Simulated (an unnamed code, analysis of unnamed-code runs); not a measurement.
# V_S (site 2) in SrAl2S4 (Cccm): configuration coordinates and capture (+1/0)

How strongly does a change of charge at V_S (site 2) couple to the lattice of SrAl2S4 (Cccm)? We take a cell of 126 host atoms with 1 S taken out, with the states relaxed beforehand.

Method: plane-wave PAW DFT, PBEsol; two charge states of a defect supercell on the line between their minima, with what follows for optical transitions and capture, in the unnamed code.

## Step 1: The starting structure

The cell holds 125 atoms: 18 Sr, 36 Al and 71 S. Cell: a = 17.905 Å, b = 17.905 Å, c = 10.415 Å, α = 90.0°, β = 90.0°, γ = 120.6°. It derives from SrAl2S4 (space group Cccm). Nearest the centre at fractional (0.333, 0.500, 0.835): Al60 at 2.10 Å, Al17 at 2.11 Å, Sr58 at 3.19 Å, Sr16 at 3.20 Å, S82 at 3.40 Å, S27 at 3.41 Å, S68 at 3.56 Å, S64 at 3.66 Å.

Screening for the image-charge correction: ε∞ = (5.15, 4.65, 4.64), ε0 = (9.32, 8.46, 7.92), from a response run on this crystal (DFPT, PBEsol) at that run's own cell.

The cell's shortest repeat is 10.4 Å.

Found beforehand by place-levels on the two relaxed states: the level (+1/0) lies 1.01 eV above the valence top of a gap of 3.80 eV (PBEsol).

## Step 2: Charge 0 at its own minimum

This point is the zero of the line: the relaxed structure of the state that holds the electron.

The input, cc1.q0.l0/input.yaml:

```yaml
crystal:
  lattice:
    - [8.87562845, -15.55022564, 0.0]
    - [8.87562845, 15.55022564, 0.0]
    - [0.0, 0.0, 10.41477452]
  atoms:
    - { symbol: Sr, position: [0.16799555898, 0.16915081412, 0.24914566161] }
    - { symbol: Sr, position: [0.16730637136, 0.16716874321, 0.7515171762] }
[... 1 atom line left out ...]
    - { symbol: Al, position: [0.08265078106, 0.25653740143, -0.00214005147] }
[... 1 atom line left out ...]
    - { symbol: Al, position: [0.07947401641, 0.25417456981, 0.50410204231] }
[... 1 atom line left out ...]
    - { symbol: S, position: [0.21995721208, 0.27779100778, -0.00336988064] }
    - { symbol: S, position: [0.27219022206, 0.21580056336, 0.50054935952] }
[... 5 atom lines left out ...]
    - { symbol: Sr, position: [0.16802757627, 0.49927271202, 0.24985296182] }
    - { symbol: Sr, position: [0.16034289918, 0.49748479434, 0.75023705829] }
    - { symbol: Al, position: [0.26338676756, 0.42268192639, -0.00671030266] }
    - { symbol: Al, position: [0.07871181887, 0.58631122778, 0.00062016911] }
    - { symbol: Al, position: [0.25298558785, 0.41232200048, 0.50282633437] }
[... 1 atom line left out ...]
    - { symbol: S, position: [0.12189690872, 0.39770776121, -0.00287384032] }
    - { symbol: S, position: [0.21558216396, 0.60511247281, -0.00188133235] }
    - { symbol: S, position: [0.27257132859, 0.5488799682, 0.50767318769] }
    - { symbol: S, position: [0.06021163596, 0.45031323354, 0.49913045691] }
[... 2 atom lines left out ...]
    - { symbol: S, position: [0.16719771419, 0.33446297271, 0.66932832898] }
[... 3 atom lines left out ...]
    - { symbol: Al, position: [0.25389631283, 0.74589224571, -0.000759201] }
[... 9 atom lines left out ...]
    - { symbol: S, position: [0.16516157442, 0.66599516992, 0.66451169171] }
[... 4 atom lines left out ...]
    - { symbol: Al, position: [0.41176597326, 0.25294663698, -0.0007832191] }
[... 10 atom lines left out ...]
    - { symbol: Sr, position: [0.49764434876, 0.49958530905, 0.24972375261] }
    - { symbol: Sr, position: [0.50535409425, 0.5013551463, 0.75012197539] }
    - { symbol: Al, position: [0.58695201974, 0.41253555597, 0.00057006607] }
    - { symbol: Al, position: [0.40216987192, 0.57616344249, -0.00675021144] }
[... 1 atom line left out ...]
    - { symbol: Al, position: [0.41268721659, 0.58647723473, 0.50280222793] }
    - { symbol: S, position: [0.45007595923, 0.39372663342, -0.00194256153] }
    - { symbol: S, position: [0.54365681495, 0.60109676707, -0.00301916061] }
    - { symbol: S, position: [0.60545725907, 0.54852713004, 0.49901853665] }
    - { symbol: S, position: [0.39311072316, 0.44991925774, 0.50759755192] }
[... 1 atom line left out ...]
    - { symbol: S, position: [0.33282268599, 0.49941755389, 0.17658618195] }
    - { symbol: S, position: [0.50050891306, 0.33286036122, 0.66444212922] }
[... 1 atom line left out ...]
    - { symbol: Sr, position: [0.49836550687, 0.83169860092, 0.75146601749] }
    - { symbol: Al, position: [0.58297235566, 0.74228156074, -0.00221449755] }
[... 1 atom line left out ...]
    - { symbol: Al, position: [0.58618400317, 0.74464882601, 0.5040545116] }
[... 1 atom line left out ...]
    - { symbol: S, position: [0.44569536512, 0.72108277952, -0.00340421129] }
[... 2 atom lines left out ...]
    - { symbol: S, position: [0.3934780188, 0.78304509591, 0.50058280851] }
[... 2 atom lines left out ...]
    - { symbol: S, position: [0.49848950369, 0.66436107353, 0.66928728952] }
[... 42 atom lines left out ...]
    - { symbol: S, position: [0.66499245428, 0.83158043967, 0.83561536471] }
  host:
    repeats: [3, 3, 1]
    atoms:
      - { symbol: Sr, position: [0.5, 0.5, 0.25] }
      - { symbol: Sr, position: [0.5, 0.5, 0.75] }
      # ... 12 more atoms of the perfect host
basis:
  ecutwfc: 420
  xc_grid: 2
hamiltonian:
  xc: pbesol
kpoints:
  mp_grid: { grid: [1, 1, 1] }
scf:
  occupations: { method: fermi_dirac, width: 0.01 }
  max_iter: 60
output:
  forces: true
  charged_corrections:
    epsilon: [5.15, 4.65, 4.64]
    static_epsilon: [9.32, 8.46, 7.92]
    defect_position: [0.333333, 0.5, 0.834862]
  eigenvalues: true
checkpoint:
  read: "../q0.relax_smeared.run"
  write: "../cc1.q0.l0.run"
  compress: false
  write_wavefunctions: false
  write_every: 100000
```

The run is started by

```bash
dft run input.yaml --threads 4 --pin off --max-ram 7536MiB --backend cpu --events-out ev --progress --plain --runs-dir out
```

Numbers of over 12 decimals in the logs are rounded to 6 here.

The log of the run:

```text
[... repeated set-up lines and file paths are left out, and long positions are rounded to six places ...]
Engine: dft, x86_64-unknown-linux-gnu
Pseudopotentials: kind: paw
Pseudopotential: Sr, paw, valence charge 10, recommended cutoff 420 eV (normal), Sr.paw
Pseudopotential: Al, paw, valence charge 3, recommended cutoff 420 eV (normal), Al.paw
Pseudopotential: S, paw, valence charge 6, recommended cutoff 420 eV (normal), S.paw
Functional definition: PBEsol
  exchange = pbesol_x
  correlation = pbesol_c
Crystal: 125 atoms, lattice volume = 2874.853 Å³
Basis set: ecut = 420 eV, 56257 PW (Γ), exchange–correlation on 240×240×144 points (8 copies of the dense FFT grid, shifted against one another)
Bands: 482, of which v1, the nominal top of the filled ones, is band 357 counted from 1 (356 counted from 0)
Symmetry: 1 space group operations
Space group: P1 (ITA 1), of the structure as read, at distance tolerance 1.4e-4 Å
k-points: 1
Non-local potential: Sr, projectors of the file, l = 0: 3, l = 1: 2, l = 2: 2
Non-local potential: Al, projectors of the file, l = 0: 2, l = 1: 2, l = 2: 1
Non-local potential: S, projectors of the file, l = 0: 2, l = 1: 2, l = 2: 2
PAW form: soft (Blöchl's): semilocal exchange-correlation on the pseudo side does not see the compensation charge
PAW frozen core: Sr, regenerated for the run's functional, and the local potential with it (the file was generated under x = pbe(κ = 0.804, μ = 0.219515), c = pbe(β = 0.066725))
PAW frozen core: Al, regenerated for the run's functional, and the local potential with it (the file was generated under x = pbe(κ = 0.804, μ = 0.219515), c = pbe(β = 0.066725))
PAW frozen core: S, regenerated for the run's functional, and the local potential with it (the file was generated under x = pbe(κ = 0.804, μ = 0.219515), c = pbe(β = 0.066725))
PAW one-centre angular grid: Sr, 110 points (default); XC on 64 Gauss nodes
PAW one-centre angular grid: Al, 110 points (default); XC on 64 Gauss nodes
PAW one-centre angular grid: S, 110 points (default); XC on 64 Gauss nodes
Initial density: read from a saved state, or passed on in memory by an earlier SCF of this step, an earlier step, the calling program or the single point that the run made first
Initial wavefunctions: those read from a saved state, or passed on in memory by an earlier step or the calling program
Functional: x = pbesol(κ = 0.804, μ = 0.123457), c = pbesol(β = 0.046)
SCF iter   1: F=—  HF=-144752.207229 eV  |F-HF|=—  |Δ(HF+E_count)|=         —  Δρ=9.64e-7  dr2=4.31e-8  ethr=1.91e-11  ⟨swp⟩=6.0  Hψ=1181  notcnv=0
preconditioner: auto → Resta (q_TF=auto, 2.163 Å⁻¹)  ε∞=3.5  [insulator: Δε(μ)=2.696 eV  Ē_g=11.333 eV  σ=0.010 eV  W_gap=1.00  n_scr=498 (ndim 8)  ℏωp=18.0 eV  f_vac=0.036  D(μ)=0.00/eV (n_scr^D=0)  ε∞_Penn≈3.5]
SCF iter   2: F=-144752.207229 eV  HF=-144752.207229 eV  |F-HF|=2.33e-8  |Δ(HF+E_count)|=   2.19e-8  Δρ=5.75e-7  dr2=1.58e-8  ethr=6.04e-12  ⟨swp⟩=3.0  Hψ=1040  notcnv=0
SCF 1 converged in 2 iterations: F = -144752.207229 eV  dr2 = 1.58e-8
  greatest PAW one-centre occupation: 0.986 electrons in one spin orbital (limit 2), on the Sr atom at site 57 (counted from 0), in its partial waves of l = 0
SCF converged after 2 iterations
Free energy (F): -144752.207229 eV
Harris-Foulkes:  -144752.207229 eV  (|F-HF|=2.33e-8)
Internal energy: -144752.207229 eV  (E = F + TS)
E sigma→0 (E₀):  -144752.207229 eV
Fermi energy:    6.665663 eV
--- Per-component energies (eV) ---
  E_band       = -2244.506627
  E_kinetic    = 12904.656345
  E_local      = -23308.511181  (includes V_loc(G=0)·N_el)
  E_nonlocal   = 6050.189910
  E_hartree    = 6783.802300
  E_xc         = -11379.988897
  E_vxc        = -10221.523518  (∫ρ·V_xc dr)
  E_paw        = -105452.054323  (= ΣΔE_a)
  E_vpaw       = -1236.923401  (= ΣTr[D̂ρ^β])
  E_aug_tail   = 0.000001  (compensation charges beyond the density's cutoff)
  E_ewald      = -30357.807042
  E_core_change = 7.505659  (= ΣΔE_core)
  E_smearing   = -0.000000  (= −TS)
  E_closure    = 0.000000  (closes the sum)
  Σ components = -144752.207229   (vs F -144752.207229, Δ=0.00e0)
--- Forces (eV/Å), atoms counted from 1 ---
  atom   1  Sr    -0.00050852    -0.00000883     0.00060965
  atom   2  Sr     0.00078457     0.00019442    -0.00079224
  [... 13 atoms left out ...]
  atom  16  Sr     0.00094541    -0.00188521     0.00067437
  atom  17  Al    -0.00152249    -0.00000801    -0.00283743
  [... 3 atoms left out ...]
  atom  21  S     -0.00013392    -0.00070679     0.00090202
  [... 5 atoms left out ...]
  atom  27  S     -0.00106399     0.00103015    -0.00019997
  [... 30 atoms left out ...]
  atom  58  Sr    -0.00103669     0.00233386     0.00186386
  [... 1 atom left out ...]
  atom  60  Al     0.00336638    -0.00157841    -0.00334884
  [... 1 atom left out ...]
  atom  62  Al     0.00037418    -0.00036799    -0.00009006
  [... 1 atom left out ...]
  atom  64  S      0.00029929     0.00001894     0.00222380
  [... 3 atoms left out ...]
  atom  68  S     -0.00026313     0.00089010     0.00113599
  [... 13 atoms left out ...]
  atom  82  S     -0.00023090     0.00015480    -0.00005559
  [... 43 atoms left out ...]
  max |Σ_I F_I| component: 6.43e-5 eV/Å
--- Band table (eV) ---
  k-point 0: bands = ["-29.2213", "-29.2203", "-29.1390", "-29.1387", [... 474 left out ...] "10.6466", "10.7222", "10.7230", "10.7329"]
```

Run time: 12 s. Hardware: 4 threads of Intel Xeon 6975P-C (Granite Rapids), shared host; peak memory 3.8 GiB.

## Step 3: Single points along the line

To see how much energy the lattice takes up, both states are solved on one line of structures that joins their minima and runs past them.

Structures on the straight line R(λ) = R₀ + λ (R₁ − R₀), with the centre of mass held: λ = 0 is the minimum of charge 0, λ = 1 that of charge +1. Each run starts from a saved state.

One of them, charge +1, moment 1, at λ = -0.4:

The input cc1.qp1_M1.lm0.4/input.yaml repeats cc1.q0.l0/input.yaml but for the atoms, which stand at λ = -0.4, and these sections:

```yaml
total_charge: 1
magnetization:
  spin_polarized: true
  initial_magnetization: 1
  spin_locking: { lock_magnetization: hard }
output:
  forces: true
  charged_corrections:
    epsilon: [5.15, 4.65, 4.64]
    static_epsilon: [9.32, 8.46, 7.92]
    defect_position: [0.333333, 0.5, 0.834862]
checkpoint:
  read: "../qp1_M1.relax_smeared.run"
  write: "../cc1.qp1_M1.lm0.4.run"
  compress: false
  write_wavefunctions: false
  write_every: 100000
```

The log of the run:

```text
[...]
Warning: checkpoint.read: the run can stay near the saved state's solution: 125 site(s) moved relative to the saved geometry (max |Δs| = 2.975e-2 fractional); [...]
[...]
Crystal: 125 atoms, lattice volume = 2874.853 Å³
Basis set: ecut = 420 eV, 56257 PW (Γ), exchange–correlation on 240×240×144 points (8 copies of the dense FFT grid, shifted against one another)
[...]
E_corr1          = +0.281392  (monopole, q²α_M/2ε̄L, of the cell on which ε is isotropic)
  F Makov-Payne    = n/a  (the rows are of the electrons' constant alone; dft place-levels tells what screens the charge)
  no potential alignment in this run, which stands beside a crystal: run the host's input off dft write-host-input, and read the two finished runs by dft place-levels (neither reads a slab, a wire or a sheet, whose cell leaves a vacuum)
--- Band table (eV) ---
[...]
[key lines of the parts left out:]
SCF converged after 18 iterations
Magnetization: 1.0000 μB (357.0000 up, 356.0000 down)
Free energy (F): -144756.607901 eV
Fermi energy:    4.415506 (↑ 5.854749, ↓ 4.413197) eV
```

It took 88 s on 4 threads; peak memory 6.2 GiB.

One of them, charge 0, at λ = -0.4:

The input cc1.q0.lm0.4/input.yaml has the atoms of cc1.qp1_M1.lm0.4/input.yaml; these sections differ:

```yaml
checkpoint:
  read: "../q0.relax_smeared.run"
  write: "../cc1.q0.lm0.4.run"
  compress: false
  write_wavefunctions: false
  write_every: 100000
```

Left out against it: total_charge and magnetization.

The log of the run:

```text
[...]
Crystal: 125 atoms, lattice volume = 2874.853 Å³
Basis set: ecut = 420 eV, 56257 PW (Γ), exchange–correlation on 240×240×144 points (8 copies of the dense FFT grid, shifted against one another)
Bands: 482, of which v1, the nominal top of the filled ones, is band 357 counted from 1 (356 counted from 0)
Symmetry: 1 space group operations
[...]
k-points: 1
[...]
[... 1 atom left out ...]
  atom  60  Al     1.20561433     0.11213632     0.54801764
  [... 1 atom left out ...]
  atom  62  Al     0.03695347     0.00479603     0.00940429
  [... 1 atom left out ...]
  atom  64  S     -0.21797837     0.06080590    -0.08475246
  [... 3 atoms left out ...]
  atom  68  S     -0.00058453     0.00232440    -0.57985793
  [... 13 atoms left out ...]
  atom  82  S     -0.07781874    -0.00827310     0.04689887
  [... 43 atoms left out ...]
  max |Σ_I F_I| component: 5.15e-6 eV/Å
--- Band table (eV) ---
[...]
[key lines of the parts left out:]
SCF converged after 8 iterations
Free energy (F): -144752.064525 eV
Fermi energy:    6.307263 eV
```

Wall time 23 s (4 threads); peak memory 3.8 GiB; 88 s of CPU time.

Energies over each state's lowest point (eV):

```csv
λ,Q (amu½ Å),"charge +1, moment 1",charge 0
-0.4,-1.232,1.1452 *,0.1427
0,0.000,0.5997,0.0000
0.5,1.541,0.1439,0.1910
1,3.081,0.0000,0.6975
1.4,4.313,0.0822,1.2688
```

A star marks a point that may lie on another electronic state: levels at the Fermi energy are partly filled, the spin density has changed much against the state's minimum, or the energy drops under the curve of the other points.

The 10 points took 7 min together, 26 s each at the median.

On a common scale the upper curve is charge +1 with an electron at the conduction bottom, so its minimum is set 2.78 eV (gap less level) over that of charge 0.

## Step 4: Analysis of the line

Each curve is fitted by a parabola E = ½ Ω² Q² through its own minimum; ħΩ is the phonon energy of the one effective mode and S = relaxation energy / ħΩ its Huang–Rhys factor.

Starred points are left out of the fits.

ΔQ = 3.081 amu½ Å, ΔR = 0.491 Å, so the mode's mass is 39.3 amu. Point groups read at 0.1 Å tolerance: 2 (lower state), 2 (upper state).

```csv
state,ħΩ (meV),relaxation energy (eV),S,largest miss of the parabola (meV)
"charge +1, moment 1",22.9,0.600,26.17,13.2
charge 0,24.1,0.698,28.93,37.3
```

The fit is rough: for the lower state it misses by up to 37 meV, the two points next to the minimum give ħΩ = 27 meV, and relaxation energy and ΔQ alone give 25 meV.

Move from the lower to the upper state's minimum by atom:

```csv
atom,x (Å),y (Å),z (Å),size
Al60,0.176,0.015,0.224,0.285
Al17,-0.175,-0.016,0.223,0.284
Sr15,-0.032,0.085,0.039,0.099
Sr57,0.031,-0.085,0.040,0.099
Sr16,-0.045,0.053,-0.042,0.081
Sr58,0.045,-0.052,-0.041,0.080
Sr1,-0.054,-0.028,0.026,0.066
Sr70,0.054,0.028,0.026,0.066
S76,0.049,0.030,0.027,0.063
S8,-0.049,-0.030,0.027,0.063
Al72,0.057,0.004,-0.002,0.057
Al4,-0.056,-0.003,-0.003,0.056
```

## Step 5: Vertical changes of charge, corrected

In an optical transition the ions can't follow, so only the electrons screen the change of charge; place-levels corrects the end points with that in mind.

The input, cc1.vertical.yaml:

```yaml
host:
  run: host.point.run
states: [qp1_M1.point.run, q0.point.run]
geometry_from:
  qp1_M1.point.run: qp1_M1.relax_smeared.run
  q0.point.run: q0.relax_smeared.run
  host.point.run: host.relax.run
  cc1.qp1_M1.l1.run: qp1_M1.relax_smeared.run
  cc1.q0.l0.run: q0.relax_smeared.run
chemical_potentials:
  S:
    energy: -884.879081
    dataset: "<sha256 of the dataset>"
epsilon: [5.15, 4.65, 4.64]
static_epsilon: [9.32, 8.46, 7.92]
vertical:
  - { from: cc1.qp1_M1.l1.run, to: cc1.q0.l1.run, alignment: { sites: { defect_position: [0.333333, 0.5, 0.834862] } } }
  - { from: cc1.q0.l0.run, to: cc1.qp1_M1.l0.run, alignment: { sites: { defect_position: [0.333333, 0.5, 0.834862] } } }
```

The run is started by

```bash
dft place-levels cc1.vertical.yaml -- --threads 4 --pin off --max-ram 7536MiB
```

The log of the run:

```text
[...]
(+1/0) 1.013 eV above the valence edge, 2.783 eV under the conduction edge
formation energy of charge +1: +2.383 eV with the Fermi level at the valence edge
formation energy of charge 0: +3.396 eV with the Fermi level at the valence edge
vertical +1 to 0: -1.970 eV against the conduction edge, +1.826 eV against the valence edge
  from vertical[0].from (cc1.qp1_M1.l1.run) to vertical[0].to (cc1.q0.l1.run): correction +0.034 eV (with -0.000 eV of the moments' energy among images, +0.011 omitted), at epsilon [5.15, 4.65, 4.64], the first's at [9.32, 8.46, 7.92]; [...]
  one-particle level at charge +1: +1.324 eV over the valence edge, correction -0.234 eV
  of that level: its mesh has one k-point along a cell vector, or a list of points, so that it can be tenths of an eV off: output.eigenstates.nscf_kmesh removes part of the error, and two divisions an axis in kpoints.mp_grid remove most of it
  one-particle level at charge 0: +2.415 eV over the valence edge, correction +0.302 eV
[...]
charge 0: +0.000 eV for its dipole among its images, +0.000 omitted
  of states[0] (qp1_M1.point.run): how wide its charge is, is not read beside other atoms or cores, and a band state would take no correction. [...]
  of states[1] (q0.point.run): its only k-point is the zone centre, where a defect's energies can be off by tenths of an eV or more: see "From the zone centre to a mesh" in the quickstart; [...]
  of vertical[0].from (cc1.qp1_M1.l1.run): its only k-point is the zone centre, where a defect's energies can be off by tenths of an eV or more: see "From the zone centre to a mesh" in the quickstart
  of vertical[0].to (cc1.q0.l1.run): its only k-point is the zone centre, where a defect's energies can be off by tenths of an eV or more: see "From the zone centre to a mesh" in the quickstart
  of vertical[1].from (cc1.q0.l0.run): its only k-point is the zone centre, where a defect's energies can be off by tenths of an eV or more: see "From the zone centre to a mesh" in the quickstart; [...]
  of vertical[1].to (cc1.qp1_M1.l0.run): its only k-point is the zone centre, where a defect's energies can be off by tenths of an eV or more: see "From the zone centre to a mesh" in the quickstart
```

Elapsed: 0.33 s, on 4 threads.

Vertical changes of charge, corrected (eV). The first two columns give the cost with the electron taken from or given to that edge; the vertical level is the first column, with its sign turned where an electron leaves. One-particle levels count from the valence top, with their correction in brackets; a star marks one that the program finds not clear of the host's bands.

```csv
charges,"cost, electron at the valence top","cost, electron at the conduction bottom",correction,"one-particle level, first charge",second charge
+1 to 0,1.83,-1.97,0.03,1.32 (-0.23),2.42 (+0.30)
0 to +1,-0.28,3.52,0.22,0.94 (+0.07),-0.31 (-0.51) *
```

[end of part 1 of 2]

[Logs are printed without paths, hosts, clocks, repeated set-up lines and the standing remarks that a program may print on its own settings, such as how far it seeks lower states.]

[Hosts, paths, dates, database ids (printed as entryN), source tags and the programs' standing remarks are cut or masked in the printed files.]

[For some hosts the program warned that the k-mesh of the response run may be too coarse for force constants and the static dielectric constant; such warnings are not shown here.]
